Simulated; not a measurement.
Some values are withheld and marked by numbers in brackets.

**The (100) face of rock-salt MgO (16-atom slab): surface electronic structure**

The cell holds 16 atoms: 8 Mg and 8 O. Its edges and angles: a = 2.982 Å, b = 4.217 Å, c = 30.759 Å, α = 90.0°, β = 90.0°, γ = 135.0°. It derives from MgO. How the cell was made: stoichiometric; both faces alike; atoms in the cell: 16.; then relaxed. Regions: L1, 2 atoms (1 O and 1 Mg); L2, 2 atoms (1 O and 1 Mg); L3, 2 atoms (1 O and 1 Mg); mid, 4 atoms (2 Mg and 2 O); rest, 6 atoms (3 Mg and 3 O). Vacuum lies along c.

| Property | Result |
| --- | --- |
| method | DFT, PBEsol, plane-wave PAW, scalar-relativistic; PAW set soft_1 |
| program | unnamed code |
| settings of one run | cutoff 420 eV, 12×12×1 k-mesh, Fermi-Dirac occupations, smearing width 0.02 eV, photon energies (21.2, 150, 1253.6, 1486.7, 5414.7) eV, gaussian fwhm 0.35 eV, lorentzian fwhm at zero 0.2 eV, lorentzian slope 0.08 eV per eV, sample temperature 77 K, light linear, emission gaussian fwhm 0.2 eV, emission angle 45 deg from the normal, DOS method Gaussian, spectral half width 0.1 eV, supercell matrix ([1, 0, 0], [0, 1, 0], [0, 0, 1]), paw, PAW set soft 1 |
| cost | 2 runs, 56 s in all on 4 threads of Arm Neoverse V1, shared host (the runs of this entry) |
| notes | The program’s warnings: xc potential rough in thin density. The affinity uses the Kohn–Sham gap, which is too small, so the true affinity is lower and the true ionisation potential usually higher. |
| ionisation potential | 5.25 eV |
| electron affinity (Kohn–Sham) | [1] |
| states held at the top | -0.28 eV at (0,½) (50 % on each face); -0.59 eV at (½,0) (49 % on each face); -0.68 eV at (0,½) (50 % on each face) |

Q: Give the missing entries.

[1] electron affinity (Kohn–Sham) (MgO): 1.51 eV. The valence top of the (100) face of rock-salt MgO (16-atom slab) lies 5.25 eV below the vacuum and the lowest empty level 1.51 eV.

[Hosts, paths, dates, database ids (printed as entryN), source tags and the programs' standing remarks are cut or masked in the printed files.]

[Maps of the electrostatic potential energy from the program leave out the sawtooth potential of an applied field or a dipole correction, so their vacuum need not be flat; work functions include it.]
